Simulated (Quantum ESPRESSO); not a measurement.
## KCl (Sylvite): electronic free energy of the static lattice less the lowest against volume, fitted and tested on a withheld row

System: KCl (Sylvite), 1 K and 1 Cl in the cell, space group Fm-3m. From the study “KCl (Sylvite): from Born charge to LO-TO splitting”.

Method: DFT LDA, scalar-relativistic, plane waves, PseudoDojo norm-conserving pseudopotentials (Quantum ESPRESSO 7.5). Settings shared by all rows: cutoff 79 Ry, 8×8×8 k-mesh, fixed occupations, SCF threshold 1.00e-12 Ry.

Each row is one run; the cell is scaled evenly and the fractional positions agree within 0.0002.

Results; the value marked ? is withheld (times on 4 MPI ranks of Arm Neoverse N1, shared host):

| volume (Å³/atom) | electronic free energy of the static lattice less the lowest (meV/atom) | time |
| --- | --- | --- |
| 26.345 | 8.657 | 16 s |
| 27.185 | ? | 17 s |
| 28.026 | 0.000 | 17 s |
| 28.867 | 1.801 | 15 s |
| 29.708 | 6.804 | 16 s |

What electronic free energy of the static lattice less the lowest should the row at volume = 27.185 Å³/atom hold? Fit a suitable law to the other rows.

**Law.** Energy against volume follows the Birch–Murnaghan form, which is a polynomial in the Eulerian strain: second order (which fixes B′ at 4), a parabola in t = (V/28.026)^(−2/3) − 1. In symbols, E = c0 + c1 t + c2 t², with electronic free energy of the static lattice less the lowest in meV/atom.

**Fit.** Least squares on 4 rows gives c0 = 0.023225, c1 = 3.84551 and c2 = 4778.32.

| volume (Å³/atom) | t | computed | fit | computed − fit |
| --- | --- | --- | --- | --- |
| 26.345 | 0.042098 | 8.657 | 8.6535 | 0.0035 |
| 28.026 | 0 | 0.000 | 0.0232 | -0.0232 |
| 28.867 | -0.019518 | 1.801 | 1.7685 | 0.0325 |
| 29.708 | -0.038111 | 6.804 | 6.8168 | -0.0128 |

The slope vanishes at t = -4.02e-4, so the minimum lies at V = 28.026 × (1 + t)^(−3/2) = 28.04 Å³/atom. There B = V d²E/dV² = (4/9)(1 + t)² (d²E/dt²) / V = 24.2 GPa.

**Prediction.** At volume = 27.185 Å³/atom, t = 0.020519, so the law predicts 2.1140 meV/atom. The computed value is 2.033 meV/atom, 0.0810 below the prediction. The row lies between fitted rows, so this is an interpolation.

[Hosts, paths, dates, database ids (printed as entryN), source tags and the programs' standing remarks are cut or masked in the printed files.]
